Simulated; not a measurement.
# Cost against accuracy in the optics of CdH2S2 (model structure)

Aim: to see which settings the spectrum of CdH2S2 (model structure) depends on, and what each costs. The cell was made here by substitution or stacking, whether or not such a phase is known.

Main program and level: unnamed code; DFT, PBE, plane-wave PAW, default files, scalar-relativistic, independent-particle optical response without local fields.

This is a report of a sequence of runs, with most program output left out.

## Step 1: The starting structure

The cell holds 5 atoms: 1 Cd, 2 S and 2 H. Its edges and angles: a = 4.246 Å, b = 4.246 Å, c = 33.872 Å, α = 90.0°, β = 90.0°, γ = 120.0°. All O replaced by S in a single layer of CdH2O2. Vacuum lies along c. The height across the vacuum is the one that the program set for its solve, not the one typed.

## Step 2: Relaxation

Spectra hang on bond lengths, so the cell is first brought to its minimum.

This step: DFT, PBE, plane-wave PAW, default files, scalar-relativistic, relaxation.

Contents of input.yaml:

```yaml
crystal:
  lattice:
    - [4.24567366, 0.0, 0.0]
    - [-2.12283683, 3.67686125, 0.0]
    - [0.0, 0.0, 20.16976015]
  atoms:
    - { symbol: Cd, position: [0.33333333, 0.66666667, 0.5] }
    - { symbol: S, position: [0.0, 0.0, 0.56689574] }
    - { symbol: S, position: [0.66666667, 0.33333333, 0.43310426] }
    - { symbol: H, position: [0.0, 0.0, 0.62483508] }
    - { symbol: H, position: [0.66666667, 0.33333333, 0.37516492] }
  periodic: [true, true, false]
kpoints:
  mp_grid: { grid: [7, 7, 1] }
scf:
  occupations: { method: fermi_dirac, width: 0.05 }
hamiltonian:
  xc: pbe
  pseudopotentials: { kind: paw }
output:
  forces: true
  stress: true
relax:
  f_tol: 0.02
  max_steps: 50
  cell: {}
```

Command:

```
dft run input.yaml --threads 4 --pin off --max-ram 8192MiB --backend cpu --events-out ev --progress --plain --runs-dir out
```

It took 16 s on 4 threads of Intel Xeon Platinum 8488C (Sapphire Rapids), shared host; peak memory 0.92 GiB; 36 s of CPU time.

With the open boundary the program solves in a cell lengthened to 33.9 Å along the normal; volumes below are of that cell.

Relaxation path:

| step | energy less that of the first step (eV) | largest force component (eV/Å) | volume (Å³) |
| --- | --- | --- | --- |
| 1 | 0.0000 | 7.9742 | 528.76 |
| 2 | -0.9309 | 2.8391 | 525.11 |
| 3 | -1.2019 | 0.8627 | 514.05 |
| 4 | -1.2243 | 0.2097 | 515.65 |
| 5 | -1.2264 | 0.0175 | 518.63 |
| 6 | -1.2265 | 0.0053 | 520.44 |
| 7* | -1.2259 | 0.0056 | 520.44 |

Relaxation steps marked * repeat the geometry before them on a plane-wave basis chosen anew for their cell, so energy and pressure can jump there.

Forces are held to the 12 operations that the run works with; a distortion that breaks them can't arise in this run.

| cell as run | before | after | change |
| --- | --- | --- | --- |
| a (Å) | 4.246 | 4.212 | -0.8 % |
| b (Å) | 4.246 | 4.212 | -0.8 % |

The atoms that moved most (Å, along periodic axes as changes of fractional coordinates times the final cell, across vacuum about the mean position):

| atom | dx | dy | dz | length |
| --- | --- | --- | --- | --- |
| S2 | 0.000 | 0.000 | -0.095 | 0.095 |
| S3 | 0.000 | 0.000 | 0.095 | 0.095 |
| H5 | 0.000 | 0.000 | -0.089 | 0.089 |
| H4 | 0.000 | 0.000 | 0.089 | 0.089 |

The relaxed structure:

```cif
data_structure
_symmetry_space_group_name_H-M 'P 1'
_symmetry_Int_Tables_number 1
_cell_length_a 4.2121
_cell_length_b 4.2121
_cell_length_c 33.8716
_cell_angle_alpha 90.000
_cell_angle_beta 90.000
_cell_angle_gamma 120.000
_cell_volume 520.44
loop_
_atom_site_label
_atom_site_type_symbol
_atom_site_fract_x
_atom_site_fract_y
_atom_site_fract_z
_atom_site_occupancy
Cd1 Cd 0.33333 0.66667 0.29774 1
S2 S 0.00000 0.00000 0.33476 1
S3 S 0.66667 0.33333 0.26071 1
H4 H 0.00000 0.00000 0.37471 1
H5 H 0.66667 0.33333 0.22076 1
```

The relaxation ends with a largest force component of 0.0056 eV/Å.

## Step 3: Spectrum

The spectrum is a sum over vertical transitions between filled and empty bands at the fixed density, so many empty bands are needed.

This step: DFT, PBE, plane-wave PAW, default files, scalar-relativistic, independent-particle optical response without local fields.

Contents of input.yaml:

```yaml
crystal:
  lattice:
    - [4.2121167649, 0.0, 0.0]
    - [-2.1060583825, 3.6478001221, 0.0]
    - [0.0, 0.0, 20.21]
  atoms:
    - { symbol: Cd, position: [0.3333333333, 0.6666666667, 0.5] }
    - { symbol: S, position: [0.0, 0.0, 0.5620511503] }
    - { symbol: S, position: [0.6666666667, 0.3333333333, 0.4379488497] }
    - { symbol: H, position: [0.0, 0.0, 0.6290105767] }
    - { symbol: H, position: [0.6666666667, 0.3333333333, 0.3709894233] }
kpoints:
  mp_grid: { grid: [7, 7, 1] }
scf:
  occupations: { method: fixed }
hamiltonian:
  xc: pbe
  pseudopotentials: { kind: paw }
output:
  optics:
    e_range: [0, 12]
    de: 0.05
    sigma: 0.05
    nscf_kmesh: { grid: [12, 12, 1] }
    bands: { spectra_wanted_up_to: 12 }
```

It took 20 s on 4 threads; peak memory 1.3 GiB.

Read-outs, printed or worked out from the files:

| Quantity | Value |
| --- | --- |
| static polarisability along x | 1.934 Å |
| onset (0.5 % absorbance, or the direct gap if higher) | 2.641 eV |
| strongest absorbance peak | 5.249 eV |
| peak absorbance | 20.38 % |
| least direct gap on the mesh | 2.556 eV |
| bands summed | 58 |
| spectra valid up to | 16.48 eV |
| program's estimate of the k-sum error in Im epsilon | 0.05 % |
| electrons in the f-sum | 15.12 |

The absorbance of the free sheet, E ∥ x or y has structure finer than the step of the table below, so its rows give means over 0.25 eV, whole bins alone (the curve runs from 0 to 12 eV). Peaks (eV: height): 5.250: 20.4, 6.450: 11.2, 7.000: 11.9, 9.550: 9.54, 11.800: 8.97.

The absorbance of the free sheet, E ∥ x or y by photon energy; means over each step:

| photon energy (eV) | absorbance of the free sheet, E ∥ x or y (%) |
| --- | --- |
| 2.25 | 0 |
| 2.50 | 0.0978 |
| 2.75 | 0.822 |
| 3.00 | 2.49 |
| 3.25 | 2.51 |
| 3.50 | 2.36 |
| 3.75 | 2.09 |
| 4.00 | 4.11 |
| 4.25 | 5.85 |
| 4.50 | 8.28 |
| 4.75 | 7.44 |
| 5.00 | 8.85 |
| 5.25 | 15.3 |
| 5.50 | 9.63 |
| 5.75 | 7.10 |
| 6.00 | 5.43 |
| 6.25 | 5.17 |
| 6.50 | 9.10 |
| 6.75 | 9.16 |
| 7.00 | 10.8 |
| 7.25 | 8.00 |
| 7.50 | 8.00 |
| 7.75 | 7.38 |
| 8.00 | 8.56 |
| 8.25 | 8.52 |
| 8.50 | 8.29 |
| 8.75 | 7.46 |
| 9.00 | 8.60 |
| 9.25 | 6.70 |
| 9.50 | 7.62 |
| 9.75 | 5.65 |
| 10.00 | 6.52 |
| 10.25 | 6.23 |
| 10.50 | 6.09 |
| 10.75 | 4.49 |
| 11.00 | 4.42 |
| 11.25 | 5.79 |
| 11.50 | 7.39 |
| 11.75 | 7.93 |

## Step 4: Functional LDA

Another local or semilocal functional on the same cell shows how much of the result is the choice of functional.

This step: DFT, LDA, plane-wave PAW, default files, scalar-relativistic, independent-particle optical response without local fields.

input.yaml: that of step 3 with these lines changed.

```diff
@@ -16,3 +16,3 @@
 hamiltonian:
-  xc: pbe
+  xc: lda
   pseudopotentials: { kind: paw }
```

It took 15 s on 4 threads; peak memory 1.6 GiB.

Numbers from this step:

```
static polarisability along x                         : 2.117 Å
onset (0.5 % absorbance, or the direct gap if higher) : 2.431 eV
strongest absorbance peak                             : 5.055 eV
peak absorbance                                       : 20.52 %
least direct gap on the mesh                          : 2.335 eV
spectra valid up to                                   : 16.37 eV
program's estimate of the k-sum error in Im epsilon   : 0.06 %
electrons in the f-sum                                : 15.21
```

The absorbance of the free sheet has structure finer than the step of the table below, so its rows give means over 0.5 eV, whole bins alone (the curve runs from 0 to 12 eV). Peaks (eV: height): base run 5.25: 20.4, 6.45: 11.2, 7.00: 11.9, 9.55: 9.54, 11.80: 8.97; functional LDA 5.05: 20.5, 6.30: 10.5, 6.80: 11.9, 9.45: 9.50, 10.40: 7.14, 11.65: 8.22.

The runs together. Absorbance of the free sheet against photon energy; means over each step:

| photon energy (eV) | base run (%) | functional LDA (%) |
| --- | --- | --- |
| 2.0 | 0 | 4.5e-5 |
| 2.5 | 0.202 | 0.831 |
| 3.0 | 2.14 | 2.64 |
| 3.5 | 2.33 | 2.61 |
| 4.0 | 3.69 | 5.38 |
| 4.5 | 7.85 | 9.04 |
| 5.0 | 10.1 | 12.6 |
| 5.5 | 10.4 | 7.72 |
| 6.0 | 5.55 | 5.16 |
| 6.5 | 8.04 | 9.11 |
| 7.0 | 10.0 | 9.30 |
| 7.5 | 7.75 | 7.77 |
| 8.0 | 8.38 | 8.47 |
| 8.5 | 8.07 | 8.39 |
| 9.0 | 8.05 | 7.29 |
| 9.5 | 6.78 | 6.51 |
| 10.0 | 6.20 | 6.41 |
| 10.5 | 5.66 | 5.22 |
| 11.0 | 4.71 | 4.87 |
| 11.5 | 7.03 | 7.33 |

The static polarisability goes from 1.93 to 2.12 Å, the least direct gap goes from 2.56 to 2.33 eV, the onset goes from 2.64 to 2.43 eV and the strongest peak goes from 5.25 to 5.05 eV, in 75 % of the base run's time.

## Step 5: Functional PBEsol

Against step 3, at the same geometry, the functional changes.

This step: DFT, PBEsol, plane-wave PAW, default files, scalar-relativistic, independent-particle optical response without local fields.

input.yaml: that of step 4 with these lines changed.

```diff
@@ -16,3 +16,3 @@
 hamiltonian:
-  xc: lda
+  xc: pbesol
   pseudopotentials: { kind: paw }
```

Total energies of two functionals don't compare.

The job ended after 15 s (4 threads; peak memory 1.5 GiB; 56 s of CPU time).

Numbers from this step:

* static polarisability along x: 2.011 Å
* onset (0.5 % absorbance, or the direct gap if higher): 2.582 eV
* strongest absorbance peak: 5.188 eV
* peak absorbance: 20.45 %
* least direct gap on the mesh: 2.494 eV
* program's estimate of the k-sum error in Im epsilon: 0.05 %
* electrons in the f-sum: 15.19

The absorbance of the free sheet has structure finer than the step of the table below, so its rows give means over 0.25 eV, whole bins alone (the curve runs from 0 to 12 eV). Peaks (eV: height): base run 5.250: 20.4, 6.450: 11.2, 7.000: 11.9, 9.550: 9.54, 11.800: 8.97; functional PBEsol 5.200: 20.2, 6.400: 10.5, 6.850: 12.1, 9.500: 9.47, 10.450: 7.73, 11.750: 8.49.

The runs together. The absorbance of the free sheet by photon energy; means over each step:

| photon energy (eV) | base run (%) | functional PBEsol (%) |
| --- | --- | --- |
| 2.25 | 0 | 2.3e-5 |
| 2.50 | 0.0978 | 0.227 |
| 2.75 | 0.822 | 1.16 |
| 3.00 | 2.49 | 2.66 |
| 3.25 | 2.51 | 2.53 |
| 3.50 | 2.36 | 2.36 |
| 3.75 | 2.09 | 2.95 |
| 4.00 | 4.11 | 4.53 |
| 4.25 | 5.85 | 6.61 |
| 4.50 | 8.28 | 8.99 |
| 4.75 | 7.44 | 7.88 |
| 5.00 | 8.85 | 10.5 |
| 5.25 | 15.3 | 14.6 |
| 5.50 | 9.63 | 8.68 |
| 5.75 | 7.10 | 6.83 |
| 6.00 | 5.43 | 5.01 |
| 6.25 | 5.17 | 6.68 |
| 6.50 | 9.10 | 8.74 |
| 6.75 | 9.16 | 10.3 |
| 7.00 | 10.8 | 10.00 |
| 7.25 | 8.00 | 7.66 |
| 7.50 | 8.00 | 7.79 |
| 7.75 | 7.38 | 7.30 |
| 8.00 | 8.56 | 8.65 |
| 8.25 | 8.52 | 8.51 |
| 8.50 | 8.29 | 8.63 |
| 8.75 | 7.46 | 7.52 |
| 9.00 | 8.60 | 8.62 |
| 9.25 | 6.70 | 6.02 |
| 9.50 | 7.62 | 7.78 |
| 9.75 | 5.65 | 5.50 |
| 10.00 | 6.52 | 6.64 |
| 10.25 | 6.23 | 6.36 |
| 10.50 | 6.09 | 6.04 |
| 10.75 | 4.49 | 4.38 |
| 11.00 | 4.42 | 4.44 |
| 11.25 | 5.79 | 5.97 |
| 11.50 | 7.39 | 7.35 |
| 11.75 | 7.93 | 7.80 |

The static polarisability goes from 1.93 to 2.01 Å, the least direct gap goes from 2.56 to 2.49 eV, the onset goes from 2.64 to 2.58 eV and the strongest peak goes from 5.25 to 5.19 eV, in 77 % of the base run's time.

## Step 6: Runs side by side

Times are for 4 threads of Intel Xeon Platinum 8488C (Sapphire Rapids), shared host. Results by setting:

| no. | run | static polarisability along x (Å) | least direct gap on the mesh (eV) | onset (0.5 % absorbance, or the direct gap if higher) (eV) | strongest absorbance peak (eV) | time | memory (GiB) |
| --- | --- | --- | --- | --- | --- | --- | --- |
| 1 | spectrum | 1.934 | 2.556 | 2.641 | 5.249 | 20 s | 1.3 |
| 2 | functional LDA | 2.117 | 2.335 | 2.431 | 5.055 | 15 s | 1.6 |
| 3 | functional PBEsol | 2.011 | 2.494 | 2.582 | 5.188 | 15 s | 1.5 |

## Step 7: Results

| Property | Result |
| --- | --- |
| static polarisability along x | 1.93 Å |
| onset (0.5 % absorbance, or the direct gap if higher) | 2.64 eV |
| strongest absorbance peak | 5.25 eV |
| peak absorbance | 20.4 % |

What this shows: The static polarisability moves most in “functional LDA” (+9 %) and “functional PBEsol” (+4 %). In the base run the highest peak of the absorbance is 20.4 % of normally incident light, at 5.25 eV (E ∥ x, up to 12 eV). Across the runs of step 6 the static polarisability along x runs from 1.93 Å (spectrum) to 2.12 Å (functional LDA). Excitons and phonon-assisted transitions are missing, and so are local fields; PBE gaps are as a rule too small, which pulls the onset down and the polarisability up. In the base run ε includes the program's bounded estimate of what the bands above those summed add. In the base run the cell is 20.2 Å high, and the in-plane polarisability is (ε − 1) times that height over 4π; a run in another cell uses its own height.

[Logs are printed without paths, hosts, clocks, repeated set-up lines and the standing remarks that a program may print on its own settings, such as how far it seeks lower states.]

[Hosts, paths, dates, database ids (printed as entryN), source tags and the programs' standing remarks are cut or masked in the printed files.]
